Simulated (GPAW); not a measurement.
# Angle-resolved view of monolayer H-WTe2, part 3 of 4

Wanted: the bands by layer, the work function or ionisation potential, and valence spectra of monolayer H-WTe2. Spin–orbit coupling is left out of the bands unless a step names it.

GPAW 26.7.0; DFT, PBEsol, PAW datasets of GPAW, plane waves, scalar-relativistic.

So far, gap on the k-mesh (eV): step 2 (the crystal that the slab is cut from) 0.978; step 3 (relaxation) 0.988.

## 4. Layer-resolved bands, DOS and potential

The main run: bands along the zone's path, the DOS and the planar potential.

Contents of run.py:

```python
import json
import numpy as np
from ase import Atoms
from ase.parallel import paropen
from gpaw import GPAW, PW, FermiDirac, Mixer, MixerDif, setup_paths

setup_paths.insert(0, '.')
atoms = Atoms(['Te', 'W', 'Te'],
              cell=[[3.560991, 0.0, 0.0], [-1.780496, 3.083909, 0.0], [0.0, 0.0, 18.585591]],
              scaled_positions=[[0.333333, 0.666667, 0.595814], [0.666666, 0.333334, 0.500009], [0.333333, 0.666667, 0.40427]],
              pbc=(True, True, True))
params = dict(mode=PW(420),
              xc='PBEsol',
              kpts={'size': (12, 12, 1), 'gamma': True},
              occupations=FermiDirac(0.02),
              nbands=-8,
              maxiter=200,
              txt='gs.txt',
              mixer=Mixer(0.05, 8, 80))
atoms.calc = calc = GPAW(**params)
atoms.get_potential_energy()
ef = calc.get_fermi_level()
nk, ns = len(calc.get_ibz_k_points()), calc.get_number_of_spins()
out = dict(free=atoms.get_potential_energy(force_consistent=True), ef=ef, nel=calc.get_number_of_electrons(), cell=atoms.cell[:], frac=atoms.get_scaled_positions(wrap=False),
           eig=[[calc.get_eigenvalues(k, s) for k in range(nk)] for s in range(ns)], forces=atoms.get_forces(apply_constraint=False))
out['v'] = calc.get_electrostatic_potential().mean(axis=(0, 1))
out['site_potential'] = calc.get_atomic_electrostatic_potentials()
dos = calc.dos(shift_fermi_level=False)
e = ef + np.arange(-30, 12, 0.05)
out['e'], out['dos'] = e - ef, dos.raw_dos(e, width=0.12)
kpts = [[0.333333, 0.333333, 0.0], [0.316667, 0.316667, 0.0], [0.3, 0.3, 0.0], [0.283333, 0.283333, 0.0], ..., [0.35, 0.3, 0.0]]  # list cut here
bands = calc.fixed_density(kpts=kpts, symmetry='off', txt='bands.txt', convergence={'bands': -2})
out['band_e'] = [[bands.get_eigenvalues(k, s) for k in range(len(kpts))] for s in range(ns)]
bands.write('bands.gpw', mode='all')
with paropen('out.json', 'w') as f:
    json.dump(out, f, default=lambda a: a.tolist())
```

The run is started by

```
$ gpaw-setup -f PBEsol Te > setup.log
$ gpaw-setup -f PBEsol W > setup.log
$ OMP_NUM_THREADS=1 mpirun -n 4 gpaw python run.py > run.log
```

Numbers of over 12 decimals in the logs are rounded to 6 here.

Output:

```text
__  _  _
 | _ |_)|_||  |
 |__||  | ||/\| - 26.7.0

units:  Angstrom and eV
cores:  4
OpenMP: True

Versions:

Paths:

Git-hashes:

OMP_NUM_THREADS: 1

Environment variables:
  GPAW_CPUPY:          False
  GPAW_DEBUG:          False
  GPAW_MPI_BACKEND:    cgpaw
  GPAW_MPI_OPTIONS:    None
  GPAW_NO_C_EXTENSION: False
  GPAW_NO_GPU_MPI:     False
  GPAW_TRACE:          False
  GPAW_USE_GPUS:       False

Input parameters:
  mode=PW(ecut=420.0),
  kpts=MonkhorstPack(size=(12, 12, 1), gamma=True),
  maxiter=200,
  mixer=Pulay(name='pulay', nmaxold=8, beta=0.05, weight=80, sigma=0.015, g_ss=None),
  nbands=-8,
  occupations=Occupations(name='fermi-dirac', width=0.02, fixmagmom=False),
  xc=XC(name='PBEsol')

Diagonalizing LCAO Hamiltonian
Converting LCAO to pw mode

        Te

           W

        Te

Atoms  # Å, Bohr magnetons
|   | symbol |         x |        y |         z |    initial magnetic moments |
|---|--------|-----------|----------|-----------|-----------------------------|
| 0 |     Te | -0.000002 | 2.055940 | 11.073555 | ( 0.0000,  0.0000,  0.0000) |
| 1 |      W |  1.780492 | 1.027972 |  9.292963 | ( 0.0000,  0.0000,  0.0000) |
| 2 |     Te | -0.000002 | 2.055940 |  7.513597 | ( 0.0000,  0.0000,  0.0000) |

Unit cell  # Å
| periodic |         x |        y |         z |   lengths |     angles |
|----------|-----------|----------|-----------|-----------|------------|
|      yes |  3.560991 | 0.000000 |  0.000000 |  3.560991 |  90.000000 |
|      yes | -1.780496 | 3.083909 |  0.000000 |  3.560992 |  90.000000 |
|      yes |  0.000000 | 0.000000 | 18.585591 | 18.585591 | 120.000004 |

Number of symmetries: 1
Symmetry operations  # r_c * U_cc + t_c -> r_c
|   | kind |            matrix            |
|---|------|------------------------------|
| 0 |  E   |  1, 0, 0,  0, 1, 0,  0, 0, 1 |

BZ-sampling:
  Number of BZ points: 144
  Number of IBZ points: 74

  Monkhorst-Pack size: [12, 12, 1]
  Monkhorst-Pack shift: [0.041667, 0.041667, 0.0]

K-points  # in reciprocal-cell coordinates
|     |                                coordinates |     weight |
|-----|--------------------------------------------|------------|
|   0 | ( -0.00000000,  -0.00000000,   0.00000000) | 0.00694444 |
|   1 | ( -0.00000000,   0.08333333,   0.00000000) | 0.01388889 |
|   2 | ( -0.00000000,   0.16666667,   0.00000000) | 0.01388889 |
|   3 | ( -0.00000000,   0.25000000,   0.00000000) | 0.01388889 |
|   4 | ( -0.00000000,   0.33333333,   0.00000000) | 0.01388889 |
|   5 | ( -0.00000000,   0.41666667,   0.00000000) | 0.01388889 |
|   6 | ( -0.00000000,   0.50000000,   0.00000000) | 0.00694444 |
|   7 | (  0.08333333,  -0.41666667,   0.00000000) | 0.01388889 |
|   8 | (  0.08333333,  -0.33333333,   0.00000000) | 0.01388889 |
|   9 | (  0.08333333,  -0.25000000,   0.00000000) | 0.01388889 |
| ... |                                            |            |
|  73 | (  0.50000000,   0.50000000,   0.00000000) | 0.00694444 |

Plane wave coefficients: 4038
Cutoff: 420.0 eV

Spin-components: 1 (collinear spins)
Bands:           21
Projectors:      16
Spin-degeneracy: 2
Datatype:        complex128

  Storage: CPU
  Wave functions: 98_088_480 bytes (24_522_120 per core)
  Projectors: 107_430_240 bytes (26_857_560 per core)

Parallelization:
  kpt:    4
  domain: 1
  band:   1

Density:
  Valence electrons: 26.0
  Components: 1
  Grid points: [18 18 90]
  Charge: 0.0  # |e|

Potential:
  Grid points: [18 18 90]

species:
  Te:
    name:    Tellurium
    Z:       52.0
    valence: 6
    core:    46
    charge:  0.0  # [|e|]
    compensation charges:
      type: gauss
      rc: 0.36  # [Å]
      lmax: 2
    cutoffs:
      filter: 2.09  # [Å]
      core: 3.17  # [Å]
    projectors
    | kind |    occ | energy [eV] | rcut [Å] |
    |------|--------|-------------|----------|
    |   5s |  2.000 |     -15.132 |    1.180 |
    |   5p |  4.000 |      -5.970 |    1.196 |
    |    s |        |      12.080 |    1.180 |
    |    p |        |      21.241 |    1.196 |
    |    d |        |       0.000 |    1.238 |

    Using partial waves for Te as LCAO basis

  W:
    name:    Tungsten
    Z:       74.0
    valence: 14
    core:    60
    charge:  0.0  # [|e|]
    compensation charges:
      type: gauss
      rc: 0.40  # [Å]
      lmax: 2
    cutoffs:
      filter: 2.36  # [Å]
      core: 3.02  # [Å]
    projectors
    | kind |    occ | energy [eV] | rcut [Å] |
    |------|--------|-------------|----------|
    |   5s |  2.000 |     -78.864 |    1.344 |
    |   6s |  2.000 |      -5.730 |    1.344 |
    |   5p |  6.000 |     -43.252 |    1.355 |
    |   6p |  0.000 |      -1.338 |    1.355 |
    |   5d |  4.000 |      -4.526 |    1.228 |
    |    d |        |      22.686 |    1.228 |

    Using partial waves for W as LCAO basis

Reference energy: -808066.588330  # eV

eigensolver:
  PPCG
  Converge bands: occupied
  niter=2

density mixing:
  Pulay-Mixer
  Linear mixing parameters: 0.05
  Old densities: 8
  Fourier metric: weight=80, sigma=0.015

occupation numbers:
  Fermi-Dirac:
    width: 0.0200  # eV

poisson solver:
  ecut: 3360.0  # eV

xc functional:
  name: PBEsol with 2 nearest neighbor stencil

Initialization done in: 1.058 s

convergence criteria:
- Maximum [total energy] change in last 3 cyles: 0.0005 eV / valence electron
- Maximum integral of absolute [dens]ity change: 0.0001 electrons / valence electron
- Maximum integral of absolute [eigenst]ate change: 4e-08 eV^2 / valence electron
maximum number of iterations: 200

SCF iterations
|iter     |     time |      energy | eigst |  dens |
|---------|----------|-------------|-------|-------|
|iter:   1|       0s |  -20.072240 | -0.06 |       |
|iter:   2|       3s |  -19.995324 | -1.70 | -1.18 |
|iter:   3|       5s |  -19.868680 | -2.33 | -1.23 |
|iter:   4|       7s |  -19.791729 | -2.22 | -1.34 |
|iter:   5|       9s |  -19.789309 | -3.06 | -1.67 |
|iter:   6|      11s |  -19.785513c| -3.16 | -1.83 |
|iter:   7|      14s |  -19.785912c| -3.74 | -2.46 |
|iter:   8|      16s |  -19.785487c| -4.14 | -2.61 |
|iter:   9|      18s |  -19.785523c| -4.84 | -2.97 |
|iter:  10|      20s |  -19.785490c| -5.10 | -3.18 |
|iter:  11|      22s |  -19.785490c| -5.83 | -3.55 |
|iter:  12|      25s |  -19.785490c| -6.22 | -3.94 |
|iter:  13|      27s |  -19.785490c| -6.68 | -4.27c|
|iter:  14|      29s |  -19.785490c| -7.06 | -4.57c|
|iter:  15|      31s |  -19.785490c| -7.49c| -4.97c|

Converged in 15 steps
SCF loop duration: 32.834 s (2.189 s/step)
Energy contributions relative to reference atoms: (reference = -808066.588330)

Energy contributions:
  Kinetic:          18.616895
  Coulomb:         -18.913745
  Zero:              0.091508
  External:          0.000000
  Xc:              -19.580148
  Entropy:          -0.000000
  Spinorbit:         0.000000
  ----------------------------
  Free energy:     -19.785490
  Extrapolated:    -19.785490

dipole moment: (-3.002790, 1.733548, -0.000367)  # |e|*Ang

Fermi level: 0.417
Eigenvalues  # (at kpt = [-0.000, -0.000, 0.000])
| band index |      eig [eV] | occ [0-2] |
|------------|---------------|-----------|
|          0 |       -73.711 |     2.000 |
|        ... |               |           |
|          5 |       -11.818 |     2.000 |
|          6 |        -5.593 |     2.000 |
|          7 |        -1.981 |     2.000 |
|          8 |        -1.981 |     2.000 |
|          9 |        -1.871 |     2.000 |
|         10 |        -1.020 |     2.000 |
|         11 |        -1.020 |     2.000 |
|         12 |        -0.451 |     2.000 |
|         13 |         3.038 |     0.000 |
|         14 |         3.038 |     0.000 |
|         15 |         3.356 |     0.000 |
|         16 |         3.356 |     0.000 |
|         17 |         4.038 |     0.000 |
|         18 |         4.576 |     0.000 |
|         19 |         5.018 |     0.000 |
|         20 |         5.798 |     0.000 |

Gap: 0.991 eV
Transition (v -> c):
  (s=0, k=52, n=12, [0.33, 0.33, 0.00]) -> (s=0, k=52, n=13, [0.33, 0.33, 0.00])
No difference between direct/indirect transitions

Forces  # eV/Ang
|        x |        y |        z |
|----------|----------|----------|
| -0.00001 |  0.00001 | -0.00897 |  # Te   0
|  0.00003 | -0.00002 |  0.01450 |  # W    1
| -0.00001 |  0.00001 | -0.00565 |  # Te   2

Force computation time: 0.141  # s
```

The job ended after 62 s (4 MPI ranks of Arm Neoverse V2, shared host).

This step gave:

```
free energy                                                         : -19.79 eV
Fermi energy                                                        : 0.4175 eV
gap on the k-mesh                                                   : 0.9909 eV
ionisation potential, upper face                                    : 4.853 eV
upper vacuum level less the lowest empty level (Kohn–Sham affinity) : 3.862 eV
ionisation potential, lower face                                    : 4.853 eV
```

A(k,E), total over k along the path and E. Zero: valence-band maximum.

Values in eV⁻¹, 12 rows by 16 columns, each cell a mean:
```
0.50 0.35 0.54 0.73 1.01 1.82 3.01 2.43 1.33 0.90 0.86 1.65 1.71 2.17 0.97 0.55
1.48 1.49 1.20 1.31 1.91 1.99 0.96 1.48 2.13 1.77 1.15 0.68 1.06 1.07 1.67 1.48
0.74 1.31 1.61 1.54 0.99 0.28 0.18 0.21 0.56 1.10 1.45 1.52 1.37 1.26 1.02 0.72
0.79 0.31 0.29 0.29 0.23 0.21 0.21 0.21 0.21 0.21 0.21 0.22 0.23 0.24 0.34 0.81
0.84 0.91 0.92 0.98 1.20 1.29 1.30 1.28 1.12 0.68 0.49 0.80 1.00 0.93 0.91 0.84
0.53 0.82 1.10 1.48 1.77 2.04 2.20 2.12 2.26 2.46 2.31 1.81 1.55 1.23 0.68 0.52
0.75 0.58 0.98 1.26 1.70 2.26 2.28 2.34 1.72 1.08 1.19 1.24 1.20 1.31 1.02 0.77
1.79 2.13 1.51 1.45 1.23 0.41 0.21 0.26 0.89 1.28 0.58 0.59 0.79 1.11 1.88 1.80
1.29 1.20 1.71 1.37 0.32 0.13 0.10 0.11 0.18 0.83 1.63 1.30 0.83 0.77 0.85 1.26
1.65 1.31 0.89 0.61 0.83 0.61 0.36 0.47 0.77 0.80 0.89 0.80 0.87 0.90 1.20 1.64
0.21 0.22 0.12 0.08 0.13 0.39 0.63 0.53 0.21 0.10 0.13 0.64 0.88 0.87 0.60 0.23
0.06 0.06 0.05 0.04 0.04 0.05 0.06 0.05 0.04 0.04 0.05 0.08 0.13 0.11 0.08 0.06
```
Columns: k along the path (Å⁻¹) from 0 to 2.78; rows upwards: E (eV) from -7.23 to 3.83.

A(k,E), top over k along the path and E. Zero: valence-band maximum.

Ten even steps from '0' (0.01 eV⁻¹) to '9' (1.41 eV⁻¹), each cell a mean:
```
000011222223542222211332443100
000000001369997421012222332000
111111113563225543220001002221
222212345310001343321110001122
000112231000000012222100000000
000001100000000000000000000000
000000000000000000000000000000
000000000000000000000000000000
001111112222222221000122211000
000012333333333333332222100000
112221222222222234433222332111
211011222234443211221111132112
000121222221001221011111112110
444432222100000022100000112544
334322210000000002221112222333
221233210000000000234211110122
222212210000000001221222222222
332210011100000111011111111233
001000000111111100000111112210
000000000000000000000012110000
000000000000000000000000000000
000000000000000000000000000000
```
Columns: k along the path (Å⁻¹) from 0 to 2.78; rows upwards: E (eV) from -7.23 to 3.83.

A(k,E), middle over k along the path and E. Zero: valence-band maximum.

Ten even steps from '_' (0.01 eV⁻¹) to '@' (1.43 eV⁻¹), each cell a mean:
```
________................::................--::::::--::..____
::..______________..--==--==--::..____......--::::::....::--
--==--::........::----..__..::------::::......::..::--++++--
::::++**++++++++==::__________::----====--==++******++--::::
..::==****====--..______________..::--==++**######**++--::..
++++::....::..____________________________............--++++
::..__________________________________________________....::
++--::..__________________________________________....::==++
..::====------::::::::------::::::..............::------::..
______....::----::::--++++++==--::--++++====----::..________
____....____..--==++==------==++**++==--::::....::....______
..________....::--==##@@@@@@##==::::::::..............__....
________......::::====::::::====::..__................______
::::::::......::--::__________..--::..____________....::::::
..::::::::....::..______________..::........::::::::::::....
....__..::--::..__________________..::::::........______....
..........::--::__________________..--::__________________..
..........____..--::..______..::--::......______________....
__________________..::------::::__________..________________
____________________________________________________________
____________________________________________________________
____________________________________________________________
```
Columns: k along the path (Å⁻¹) from 0 to 2.78; rows upwards: E (eV) from -7.23 to 3.83.

Peaks of A(k,E) at the labelled points: for each region the eleven nearest the zero at most, each over 6 % of that point's highest, and the highest may be left out; weight and spread sum the levels within three half widths or 0.3 eV, so near peaks share levels. Peaks of the spectral function, the first 40 of 70 rows:

```csv
point,weight on,E (eV),A (1/eV),weight near the peak,rms spread of levels (eV)
K,total,-4.79,2.473,2,0.125
K,total,-4.09,1.966,1,0
K,total,-3.17,3.28,2,0.028
K,total,-1.77,1.719,1,0
K,total,0.01,1.723,1,0
K,total,0.99,1.749,1,0
K,total,2.23,1.82,1,0
K,total,2.89,1.821,1,0
K,top,-4.93,0.632,0.512,0.125
K,top,-4.09,0.524,0.265,0
K,top,-3.15,1.047,0.645,0.028
K,top,-1.77,0.484,0.284,0
K,top,0.01,0.203,0.115,0
K,top,0.99,0.064,0.021,0
K,top,2.23,0.482,0.285,0
K,top,2.89,0.245,0.118,0
K,middle,-4.75,0.254,0.178,0.121
K,middle,-4.09,0.293,0.152,0
K,middle,-3.19,0.534,0.318,0.01
K,middle,-1.77,0.265,0.145,0
K,middle,0.01,1.02,0.606,0
K,middle,0.99,1.124,0.667,0
K,middle,2.23,0.461,0.218,0
K,middle,2.89,0.91,0.534,0
Γ,total,-5.55,1.615,1,0
Γ,total,-1.89,4.667,3,0.052
Γ,total,-0.97,3.595,3,0.268
Γ,total,-0.41,2.063,3,0.268
Γ,total,3.13,4.26,4,0.159
Γ,total,3.37,4.317,4,0.159
Γ,top,-5.55,0.398,0.247,0
Γ,top,-1.85,0.843,0.543,0.054
Γ,top,-0.97,0.597,0.537,0.279
Γ,top,-0.41,0.425,0.537,0.279
Γ,top,3.13,1.484,1.416,0.159
Γ,top,3.39,1.536,1.416,0.159
Γ,middle,-5.55,0.64,0.398,0
Γ,middle,-1.93,1.997,1.242,0.027
Γ,middle,-0.97,1.123,0.859,0.253
Γ,middle,-0.43,0.523,0.859,0.253
```

From the valence-band maximum. The planar mean, electrostatic potential by z:

```
z (Å)  planar mean, electrostatic potential (eV)
    0                                       4.85
    1                                       4.85
    2                                       4.85
    3                                       4.85
    4                                       4.85
    5                                       4.80
    6                                       3.92
    7                                      -8.39
    8                                      -10.3
    9                                      -14.1
   10                                      -5.82
   11                                      -19.8
   12                                     0.0954
   13                                       4.56
   14                                       4.83
   15                                       4.85
   16                                       4.85
   17                                       4.85
   18                                       4.85
```

The DOS has structure finer than the step of the table below, so its rows give means over 0.5 eV, whole bins alone (the curve runs from -14.2 to 4.77 eV). Peaks (eV: height): -4.73: 3.23, -3.63: 3.54, -1.53: 6.78, -0.53: 3.98, 1.97: 5.11, 2.37: 4.56, 3.87: 3.92.

Table of DOS by E, zero at the valence-band maximum; means over each step:

E (eV), DOS (states/eV/cell) and a bar:
```
    -13.5       0.00 
    -13.0       0.28 ##
    -12.5       0.58 ####
    -12.0       0.72 #####
    -11.5       1.63 ###########
    -11.0       2.56 #################
    -10.5       2.16 ###############
    -10.0       0.07 
     -9.5       0.00 
     -9.0       0.00 
     -8.5       0.00 
     -8.0       0.00 
     -7.5       0.00 
     -7.0       0.00 
     -6.5       0.00 
     -6.0       0.29 ##
     -5.5       1.27 #########
     -5.0       1.83 ############
     -4.5       2.31 ################
     -4.0       2.08 ##############
     -3.5       2.60 ##################
     -3.0       2.49 #################
     -2.5       2.71 ##################
     -2.0       1.86 #############
     -1.5       4.42 ##############################
     -1.0       2.69 ##################
     -0.5       3.07 #####################
      0.0       0.38 ###
      0.5       0.00 
      1.0       0.19 #
      1.5       2.72 ##################
      2.0       3.90 ###########################
      2.5       3.23 ######################
      3.0       1.57 ###########
      3.5       2.23 ###############
      4.0       2.90 ####################
      4.5       1.76 ############
```

Electrostatic potential energy averaged over the atom's compensation charge by atom:

| atom | electrostatic potential energy averaged over the atom's compensation charge (eV) |
| --- | --- |
| Te1 | -132 |
| W2 | -101 |
| Te3 | -132 |

States with weight above 0.08 nearest the zero at K of the zone, within the window kept, -5.9 to 3.9 eV (levels that the program groups as degenerate share a row):

```
E (eV)  weight, total  weight, top  weight, middle
 -4.99           1.00         0.27            0.07
 -4.74           1.00         0.24            0.11
 -4.08           1.00         0.27            0.15
 -3.19           1.00         0.27            0.31
 -3.13           1.00         0.37            0.01
 -1.76           1.00         0.28            0.14
  0.00           1.00         0.12            0.61
  0.99           1.00         0.02            0.67
  2.22           1.00         0.28            0.22
  2.89           1.00         0.12            0.53
```

States with weight above 0.08 nearest the zero at Γ of the zone, within the window kept, -5.9 to 3.9 eV (levels that the program groups as degenerate share a row):

```csv
E (eV),"weight, total","weight, top","weight, middle"
-5.54,1.00,0.25,0.40
-1.93,2.00,0.21,1.16
-1.82,1.00,0.34,0.08
-0.97,2.00,0.32,0.62
-0.40,1.00,0.21,0.23
3.09,2.00,0.69,0.24
3.41,2.00,0.72,0.35
```

States with weight above 0.08 nearest the zero at M of the zone, within the window kept, -5.9 to 3.9 eV (levels that the program groups as degenerate share a row):

```
E (eV)  weight, total  weight, top  weight, middle
 -4.72           1.00         0.34            0.04
 -3.60           1.00         0.24            0.34
 -2.51           1.00         0.19            0.18
 -1.67           1.00         0.31            0.12
 -0.94           1.00         0.15            0.38
 -0.59           1.00         0.29            0.11
  1.69           1.00         0.05            0.72
  2.03           1.00         0.06            0.63
  2.98           1.00         0.26            0.25
  3.51           1.00         0.23            0.16
```

The largest force component on a free atom is 0.015 eV/Å, so the atoms are at rest for these settings too.

[end of part 3 of 4]

[Logs are printed without paths, hosts, clocks, repeated set-up lines and the standing remarks that a program may print on its own settings, such as how far it seeks lower states.]

[Hosts, paths, dates, database ids (printed as entryN), source tags and the programs' standing remarks are cut or masked in the printed files.]

[Maps of the electrostatic potential energy from the unnamed code leave out the sawtooth potential of an applied field or a dipole correction, so their vacuum need not be flat; work functions include it.]
